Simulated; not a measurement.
# Magnetic state of EuS from several starts

Aim: find out whether EuS carries moments, and which collinear order costs least.

Program: an electronic-structure code. Level of theory: PBEsol with U = 6 eV on Eu f; plane-wave spin-polarised DFT, collinear, default PAW files, self-consistent single point. Results are calculated unless marked as measured.

The database entry behind the starting cell differs from later determinations by our own check (0.1 to 0.3 % short, probably kX units), so it need not match the best structure at ambient conditions.

### 1. Starting point

The structure is cubic, space group Fm-3m (No. 225). The conventional cell has a = 5.957 Å, b = 5.957 Å, c = 5.957 Å, α = 90.00°, β = 90.00°, γ = 90.00°. Nearest to Eu lie 6 S at 2.98 Å. Nearest to S lie 6 Eu at 2.98 Å. Farther neighbours and most contacts between anions are not listed.

Coordinates:

```cif
data_structure
_symmetry_space_group_name_H-M 'P 1'
_symmetry_Int_Tables_number 1
_cell_length_a 4.2122
_cell_length_b 4.2122
_cell_length_c 4.2122
_cell_angle_alpha 60.000
_cell_angle_beta 60.000
_cell_angle_gamma 60.000
_cell_volume 52.85
loop_
_atom_site_label
_atom_site_type_symbol
_atom_site_fract_x
_atom_site_fract_y
_atom_site_fract_z
_atom_site_occupancy
Eu1 Eu 0.00000 0.00000 0.00000 1
S2 S 0.50000 0.50000 0.50000 1
```

### 2. Start 1: ferro +

The first start has every moment pointing the same way.

Contents of input.yaml:

```yaml
crystal:
  lattice:
    - [0.0, 2.9785, 2.9785]
    - [2.9785, 0.0, 2.9785]
    - [2.9785, 2.9785, 0.0]
  atoms:
    - { symbol: Eu, position: [0.0, 0.0, 0.0], spin: 7.0 }
    - { symbol: S, position: [0.5, 0.5, 0.5] }
magnetization:
  spin_polarized: true
kpoints:
  mp_grid: { grid: [10, 10, 10] }
hamiltonian:
  xc: pbesol
  hubbard:
    sites: [{ species: Eu, l: f, u_eff: 6.0 }]
    projectors: ortho-atomic
scf:
  occupations: { method: fermi_dirac, width: 0.02 }
  lower_state_search: "off"
checkpoint:
  write: ground.run
  compress: false
  write_wavefunctions: false
  write_every: 100000
```

On the command line:

```bash
$ dft run input.yaml --threads 4 --pin off --max-ram 8192MiB --backend cpu --events-out ev --progress --plain --runs-dir out
```

Numbers of over 12 decimals in the logs are rounded to 6 here.

The program printed:

```text
Engine: dft, aarch64-unknown-linux-gnu
Pseudopotentials: kind: paw
Pseudopotential: Eu, paw, valence charge 17, recommended cutoff 420 eV (normal), Eu.paw
Pseudopotential: S, paw, valence charge 6, recommended cutoff 420 eV (normal), S.paw
Functional definition: PBEsol
  exchange = pbesol_x
  correlation = pbesol_c
Crystal: 2 atoms, lattice volume = 52.847 Å³
Basis set: ecut = 420 eV, 1037 PW (Γ)
Bands: 19, of which v1, the nominal top of the filled ones, is band 12 counted from 1 (11 counted from 0)
Symmetry: 48 space group operations
Space group: Fm-3m (ITA 225), of the structure as read, at distance tolerance 3.8e-5 Å
Magnetic group: BNS 225.116 (UNI 1618), of the structure as read, at distance tolerance 3.8e-5 Å
k-points: 47 of 1000
Non-local potential: Eu, projectors of the file, l = 0: 3, l = 1: 2, l = 2: 2, l = 3: 3
Non-local potential: S, projectors of the file, l = 0: 2, l = 1: 2, l = 2: 2
PAW form: soft (Blöchl's): semilocal exchange-correlation on the pseudo side does not see the compensation charge
PAW frozen core: Eu, regenerated for the run's functional, and the local potential with it (the file was generated under x = pbe(κ = 0.804, μ = 0.219515), c = pbe(β = 0.066725))
PAW frozen core: S, regenerated for the run's functional, and the local potential with it (the file was generated under x = pbe(κ = 0.804, μ = 0.219515), c = pbe(β = 0.066725))
PAW one-centre angular grid: Eu, 590 points (default); XC on 64 Gauss nodes
PAW one-centre angular grid: S, 110 points (default); XC on 64 Gauss nodes
Initial density: superposition of atomic densities (chi_scale 0.1, normalization cell)
Starting moments: Σ|m| = 7 μB on 1 of 2 sites
Initial wavefunctions: pseudopotential atomic-orbital guess
Functional: x = pbesol(κ = 0.804, μ = 0.123457), c = pbesol(β = 0.046)
SCF iter   1: F=—  HF=-9551.615857 eV  |F-HF|=—  |Δ(HF+E_count)|=         —  Δρ=2.85e-1 (↑2.85e-1 ↓2.13e-1)  dr2=2.92e0  dr2_m=2.99e1  M=7.000 μB ∫|m|=7.277 μB  β_m=1.00  ethr=3.10e-3  ⟨swp⟩=6.0  Hψ=8578  notcnv=0
preconditioner: auto → none  [insulator: Δε(μ)=1.393 eV  Ē_g=13.167 eV  σ=0.020 eV  W_gap=1.00  n_scr=14 (ndim 8)  ℏωp=23.4 eV  f_vac=0.000  D(μ)=0.00/eV (n_scr^D=0)  ε∞_Penn≈4.2]
SCF iter   2: F=—  HF=-9544.226634 eV  |F-HF|=—  |Δ(HF+E_count)|=    7.39e0  Δρ=3.72e-2 (↑3.72e-2 ↓2.29e-2)  dr2=2.71e-1  dr2_m=3.84e-1  M=7.000 μB ∫|m|=7.187 μB  β_m=1.00  ethr=3.10e-3  ⟨swp⟩=3.4  Hψ=5146  notcnv=0  defer=151
SCF iter   3: F=—  HF=-9547.564334 eV  |F-HF|=—  |Δ(HF+E_count)|=    3.34e0  Δρ=1.10e-2 (↑1.10e-2 ↓5.29e-3)  dr2=6.61e-2  dr2_m=1.10e-2  M=7.000 μB ∫|m|=7.165 μB  β_m=1.00  ethr=1.18e-3  ⟨swp⟩=4.0  Hψ=3803  notcnv=0  defer=151
SCF iter   4: F=—  HF=-9550.668733 eV  |F-HF|=—  |Δ(HF+E_count)|=    3.10e0  Δρ=5.15e-3 (↑4.82e-3 ↓5.15e-3)  dr2=1.22e-2  dr2_m=6.91e-3  M=7.000 μB ∫|m|=7.152 μB  β_m=0.30  ethr=2.87e-4  ⟨swp⟩=3.4  Hψ=3970  notcnv=0  defer=151
Mixer restart at iter 4: flushing history
spin-set hold released at iteration 4 (site moments contracting): the magnetisation degrees of freedom join the quasi-Newton model from the next iteration; the mixer history was flushed
SCF iter   5: F=—  HF=-9552.087327 eV  |F-HF|=—  |Δ(HF+E_count)|=    1.42e0  Δρ=6.26e-3 (↑3.93e-3 ↓6.26e-3)  dr2=1.20e-2  dr2_m=8.49e-3  M=7.000 μB ∫|m|=7.147 μB  β_m=0.65  ethr=5.30e-5  ⟨swp⟩=3.6  Hψ=4007  notcnv=0  defer=150
SCF iter   6: F=—  HF=-9553.394623 eV  |F-HF|=—  |Δ(HF+E_count)|=    1.31e0  Δρ=9.73e-3 (↑9.73e-3 ↓8.26e-4)  dr2=3.82e-2  dr2_m=1.28e-2  M=7.000 μB ∫|m|=7.133 μB  β_m=0.53  ethr=5.23e-5  ⟨swp⟩=5.1  Hψ=5602  notcnv=0  defer=154
SCF iter   7: F=—  HF=-9553.379664 eV  |F-HF|=—  |Δ(HF+E_count)|=   1.50e-2  Δρ=1.77e-3 (↑1.40e-3 ↓1.77e-3)  dr2=4.19e-4  dr2_m=1.16e-3  M=7.000 μB ∫|m|=7.139 μB  β_m=0.60  ethr=5.23e-5  ⟨swp⟩=3.9  Hψ=4558  notcnv=0  defer=155
SCF iter   8: F=—  HF=-9553.381622 eV  |F-HF|=—  |Δ(HF+E_count)|=   1.96e-3  Δρ=7.33e-4 (↑7.33e-4 ↓6.80e-4)  dr2=2.24e-4  dr2_m=2.15e-4  M=7.000 μB ∫|m|=7.138 μB  β_m=0.61  ethr=1.82e-6  ⟨swp⟩=2.6  Hψ=3493  notcnv=0  defer=156
SCF iter   9: F=—  HF=-9553.381706 eV  |F-HF|=—  |Δ(HF+E_count)|=   8.40e-5  Δρ=2.42e-4 (↑1.81e-4 ↓2.42e-4)  dr2=3.94e-5  dr2_m=1.72e-5  M=7.000 μB ∫|m|=7.139 μB  β_m=0.56  ethr=9.76e-7  ⟨swp⟩=2.6  Hψ=2964  notcnv=0  defer=153
SCF iter  10: F=—  HF=-9553.381703 eV  |F-HF|=—  |Δ(HF+E_count)|=   3.14e-6  Δρ=5.04e-5 (↑3.18e-5 ↓5.04e-5)  dr2=1.11e-7  dr2_m=7.89e-7  M=7.000 μB ∫|m|=7.139 μB  β_m=0.69  ethr=1.71e-7  ⟨swp⟩=2.3  Hψ=2606  notcnv=0  defer=153
SCF iter  11: F=-9553.381704 eV  HF=-9553.381704 eV  |F-HF|=5.05e-9  |Δ(HF+E_count)|=   4.98e-7  Δρ=3.18e-6 (↑2.91e-6 ↓3.18e-6)  dr2=1.61e-9  dr2_m=2.85e-9  M=7.000 μB ∫|m|=7.139 μB  ethr=4.35e-10  ⟨swp⟩=8.3  Hψ=8967  notcnv=0
SCF 1 converged in 11 iterations: F = -9553.381704 eV  dr2 = 1.61e-9
  greatest PAW one-centre occupation: 1.000 electrons in one spin orbital (limit 2), on the Eu atom at site 0 (counted from 0), in its partial waves of l = 0
SCF converged after 11 iterations
Magnetization: 7.0000 μB (15.0000 up, 8.0000 down)
Absolute magnetization: 7.1389 μB (∫|ρ↑−ρ↓|, with the PAW one-centre terms)
Spin contamination: 0.0094 ħ² per cell (⟨S²⟩ above its minimum at these occupations)
Per-site moments (μB) at R_I (Å): [(6.869631, 1.22863125), (-0.066028, 1.22863125)]
Free energy (F): -9553.381704 eV
Harris-Foulkes:  -9553.381704 eV  (|F-HF|=5.05e-9)
Internal energy: -9553.381704 eV  (E = F + TS)
E sigma→0 (E₀):  -9553.381704 eV
Fermi energy:    9.191979 eV
--- Per-component energies (eV) ---
  E_band       = -19.320465
  E_kinetic    = 457.077851
  E_local      = -2168.880685  (includes V_loc(G=0)·N_el)
  E_nonlocal   = 512.667105
  E_hartree    = 862.244903
  E_xc         = -271.720245
  E_vxc        = -289.352852  (∫ρ·V_xc dr)
  E_hubbard    = 0.180557  (on-site DFT+U / exact-exchange correction)
  E_vhub       = -20.527060  (the Hubbard potential's part of the band-sum identity)
  E_paw        = -6875.955290  (= ΣΔE_a)
  E_vpaw       = -234.795375  (= ΣTr[D̂ρ^β])
  E_aug_tail   = 0.000001  (compensation charges beyond the density's cutoff)
  E_ewald      = -2069.644683
  E_core_change = 0.648780  (= ΣΔE_core)
  E_smearing   = -0.000000  (= −TS)
  E_closure    = -0.000000  (closes the sum)
  Σ components = -9553.381704   (vs F -9553.381704, Δ=0.00e0)
Occupation matrices written to <dir>
```

Run time: 2.2 s. Hardware: 4 threads of Arm Neoverse V2, shared host; peak memory 0.39 GiB.

Reading the cycles: dr2 is the Hartree energy of the density residual (eV), the measure of convergence; HF is the Harris–Foulkes estimate of the energy, which meets the free energy F at convergence.

Site moment by atom:

| atom | site moment (μB) |
| --- | --- |
| Eu1 | 6.87 |
| S2 | -0.07 |

The run ends ferromagnetic, with moments up to 6.87 μB.

### 3. Start 2: antiferro q=(0,1/2,1/2) +−

Wavevectors q are in fractions of the reciprocal vectors of the first cell as typed.

Opposed moments come next; the k mesh has the same density, so that energies compare.

This order needs a doubled cell of 4 atoms.

input.yaml, the sections that differ from step 2:

```yaml
crystal:
  lattice:
    - [0.0, 2.9785, 2.9785]
    - [5.957, 0.0, 5.957]
    - [5.957, 2.9785, 2.9785]
  atoms:
    - { symbol: Eu, position: [0.0, 0.0, 0.0], spin: 7.0 }
    - { symbol: Eu, position: [0.0, 0.5, 0.0], spin: -7.0 }
    - { symbol: S, position: [0.5, 0.0, 0.5] }
    - { symbol: S, position: [0.5, 0.5, 0.5] }
kpoints:
  mp_grid: { grid: [10, 5, 10] }
output:
  write_density: true
  write_potential: true
  elf: true
  volumetric_format: npy
# magnetization, hamiltonian, scf, checkpoint: as in step 2
```

The program printed:

```text
basis.fft_grid_basis auto: the FFT boxes are laid along the combinations [[1, 0, 0], [-1, 1, 0], [0, -1, 1]] of the cell's own vectors, 4.212, 7.296 and 4.212 Å long. The dense box has 30×50×30 points. Along the cell's own vectors, as sized, it would have 30×60×50, 2.00 times as many. basis.fft_grid_basis: typed keeps the cell's own vectors: state it where this run's energies or levels are differenced outside the eng [...]
[...]
Crystal: 4 atoms, lattice volume = 105.695 Å³
Basis set: ecut = 420 eV, 2071 PW (Γ), FFT grids on a1, −a1+a2, −a2+a3
Bands: 36, of which v1, the nominal top of the filled ones, is band 23 counted from 1 (22 counted from 0)
Symmetry: 16 space group operations
[...]
k-points: 63 of 500
[...]
Starting moments: Σ|m| = 14 μB on 2 of 4 sites
Starting magnetic order: antiferromagnet; a translation exchanges its spin sublattices: spin-degenerate at every k-point
[...]
SCF iter   1: F=—  HF=-19103.429536 eV  |F-HF|=—  |Δ(HF+E_count)|=         —  Δρ=2.52e-1 (↑2.52e-1 ↓2.52e-1)  dr2=5.88e0  dr2_m=5.99e1  M=0.000 μB ∫|m|=14.350 μB  β_m=1.00  ethr=3.10e-3  ⟨swp⟩=6.0  Hψ=8803  notcnv=0  defer=1
[...]
spin=Collinear: Resta preconditioning applied to the charge; magnetization (m = ρ↑ − ρ↓) channel mixes plain (no charge-response kernel on spin).
SCF iter   2: F=—  HF=-19088.354064 eV  |F-HF|=—  |Δ(HF+E_count)|=    1.51e1  Δρ=3.82e-2 (↑3.82e-2 ↓3.82e-2)  dr2=1.43e0  dr2_m=1.09e0  M=0.000 μB ∫|m|=14.191 μB  β_m=1.00  ethr=3.10e-3  ⟨swp⟩=3.4  Hψ=6499  notcnv=0  defer=401
[...]
SCF iter  12: F=-19106.747765 eV  HF=-19106.747765 eV  |F-HF|=1.04e-8  |Δ(HF+E_count)|=   4.61e-9  Δρ=1.64e-6 (↑1.64e-6 ↓1.64e-6)  dr2=9.75e-9  dr2_m=3.39e-10  M=0.000 μB ∫|m|=14.096 μB  ethr=2.17e-10  ⟨swp⟩=16.3  Hψ=13622  notcnv=0
SCF 1 converged in 12 iterations: F = -19106.747765 eV  dr2 = 9.75e-9
[...]
SCF converged after 12 iterations
Magnetization: 0.0000 μB (23.0000 up, 23.0000 down)
Absolute magnetization: 14.0963 μB (∫|ρ↑−ρ↓|, with the PAW one-centre terms)
[...]
Per-site moments (μB) at R_I (Å): [(6.863389, 1.228631), (-6.863389, 1.22863125), (0.023225, 1.22863125), (-0.023225, 1.228631)]
Free energy (F): -19106.747765 eV
[...]
Internal energy: -19106.747765 eV  (E = F + TS)
E sigma→0 (E₀):  -19106.747765 eV
Fermi energy:    9.199646 eV
[...]
--- Band table (eV; the first three rows and the last of 126) ---
  k-point 0 ↑: bands = [... 19 lower, 8.1595, 8.6035, 8.7223, 8.7223, 9.6710, 11.2363, 11.6918, 11.6918, ... 9 higher]
  k-point 1 ↑: bands = [... 19 lower, 8.1261, 8.4321, 8.5197, 8.5892, 10.0216, 11.5785, 11.8694, 11.8899, ... 9 higher]
  k-point 2 ↑: bands = [... 19 lower, 8.0639, 8.1813, 8.2614, 8.3390, 10.7953, 11.7759, 12.3523, 12.4166, ... 9 higher]
  k-point 62 ↓: bands = [... 19 lower, 8.0119, 8.0119, 8.0322, 8.1596, 11.5334, 11.5334, 13.2687, 13.2687, ... 9 higher]
Occupation matrices written to <dir>
```

It took 5.2 s on 4 threads; peak memory 0.71 GiB.

Site moment by atom:

| atom | site moment (μB) |
| --- | --- |
| Eu1 | 6.86 |
| Eu2 | -6.86 |
| S3 | 0.02 |
| S4 | -0.02 |

The run ends antiferromagnetic, with moments up to 6.86 μB, 3.91 meV an atom above the first run in free energy.

### 4. Run 3 (antiferro q=(0,0,1/2) +−)

The density is converged from the given moments; the state reached depends on that start.

This order needs a doubled cell of 4 atoms.

This run holds the same structure in another cell (b 8.424 → 4.212 Å, c 7.296 → 8.424 Å, α 30.0 → 60.0°, β 54.7 → 60.0°).

input.yaml, the sections that differ from step 3:

```yaml
crystal:
  lattice:
    - [0.0, 2.9785, 2.9785]
    - [2.9785, 0.0, 2.9785]
    - [5.957, 5.957, 0.0]
  atoms:
    - { symbol: Eu, position: [0.0, 0.0, 0.0], spin: 7.0 }
    - { symbol: Eu, position: [0.0, 0.0, 0.5], spin: -7.0 }
    - { symbol: S, position: [0.5, 0.5, 0.25] }
    - { symbol: S, position: [0.5, 0.5, 0.75] }
kpoints:
  mp_grid: { grid: [10, 10, 5] }
# magnetization, hamiltonian, scf, checkpoint: as in step 3
# output: removed
```

The program printed:

```text
[...]
Crystal: 4 atoms, lattice volume = 105.695 Å³
Basis set: ecut = 420 eV, 2093 PW (Γ)
Bands: 36, of which v1, the nominal top of the filled ones, is band 23 counted from 1 (22 counted from 0)
Symmetry: 12 space group operations
[...]
k-points: 58 of 500
[...]
Starting moments: Σ|m| = 14 μB on 2 of 4 sites
[...]
Absolute magnetization: 14.1651 μB (∫|ρ↑−ρ↓|, with the PAW one-centre terms)
[...]
Per-site moments (μB) at R_I (Å): [(6.870528, 1.228631), (-6.870528, 1.22863125), (1.8429332503574774e-17, 1.22863125), (-4.1117764715448866e-17, 1.228631)]
Free energy (F): -19106.753624 eV
[...]
Internal energy: -19106.753624 eV  (E = F + TS)
E sigma→0 (E₀):  -19106.753624 eV
Fermi energy:    9.153048 eV
[...]
Occupation matrices written to <dir>
[key lines of the parts left out:]
SCF converged after 13 iterations
Magnetization: 0.0000 μB (23.0000 up, 23.0000 down)
```

The job ended after 5.4 s (4 threads; peak memory 0.7 GiB; 21 s of CPU time).

Site moment by atom:

| atom | site moment (μB) |
| --- | --- |
| Eu1 | 6.87 |
| Eu2 | -6.87 |
| S3 | 0.00 |
| S4 | 0.00 |

The run ends antiferromagnetic, with moments up to 6.87 μB, 2.45 meV an atom above the first run in free energy.

### 5. The states side by side

Lowest of the starts tried; no proof of the ground state. Ranking, by row:

| typed order | final state | order kept | energy over the lowest (meV an atom) | energy (meV a magnetic atom) | largest moment (μB) | net moment (μB a cell) | atoms |
| --- | --- | --- | --- | --- | --- | --- | --- |
| ferro + | ferromagnetic | yes | 0 | 0 | 6.87 | 7 | 2 |
| antiferro q=(0,0,1/2) +- | antiferromagnetic | yes | 2.446 | 4.891 | 6.871 | 0 | 4 |
| antiferro q=(0,1/2,1/2) +- | antiferromagnetic | yes | 3.911 | 7.821 | 6.863 | 0 | 4 |

### 6. Do the couplings give these energies?

Couplings from a run on the lowest state (constrained moments), the nearest shells, then any above a tenth of the largest J:

| pair | distance (Å) | mean J (meV) | range within the shell (meV) |
| --- | --- | --- | --- |
| Eu–Eu | 4.21 | 0.525 | 0 |
| Eu–Eu | 5.96 | -0.0999 | 0 |
| Eu–Eu | 7.30 | 0.0017 | 0 |
| Eu–Eu | 8.42 | 0.00841 | 0 |
| Eu–Eu | 9.42 | 0.00183 | 0 |
| Eu–Eu | 10.32 | 8.0e-5 | 0 |

With E = −Σ J e·e over ordered pairs, summed pair by pair out to 11.14 Å, the orders cost (meV a magnetic atom):

| typed order | self-consistent | from the couplings |
| --- | --- | --- |
| ferro + | 0.0 | 0.0 |
| antiferro q=(0,0,1/2) +- | 4.9 | 5.2 |
| antiferro q=(0,1/2,1/2) +- | 7.8 | 8.5 |

### 7. Results

| Property | Result |
| --- | --- |
| lowest state found | ferromagnetic (typed ferro +) |
| largest site moment in that state | 6.87 μB |
| net moment a cell in that state | 7 μB |
| next state | antiferromagnetic, 4.89 meV a magnetic atom higher |

What this shows: Of the runs that finished, the ferromagnetic state from the start «ferro +» lies lowest, with moments up to 6.87 μB, 4.9 meV a magnetic atom below the next, an antiferromagnetic state. The moments on Eu change by no more than 1 % between the orders, so they keep their size. The couplings rank the orders as the self-consistent runs do; the largest miss is 0.695 meV, on an order at 7.82 meV.

What this leaves open: Only 3 distinct collinear end states were compared; further patterns, canted and longer-period orders are not in the ranking. The cell is a database entry; whether it is the phase that this substance takes at low temperature was not checked, so the results belong to this structure alone. The program's own search for lower states was off in the run that this rests on. The 4f shell is half filled, so it carries no orbital moment to first order.

[Logs and program files are shortened in this print: banners, set-up blocks, solver, clock and traceback lines can be left out without a mark of their own.]

[Logs are printed without paths, hosts, clocks, repeated set-up lines and the standing remarks that a program may print on its own settings, such as how far it seeks lower states.]

[Hosts, paths, dates, database ids (printed as entryN), source tags and the programs' standing remarks are cut or masked in the printed files.]

[Where a cell is said to come from a database of computed structures, the database is the Materials Project.]
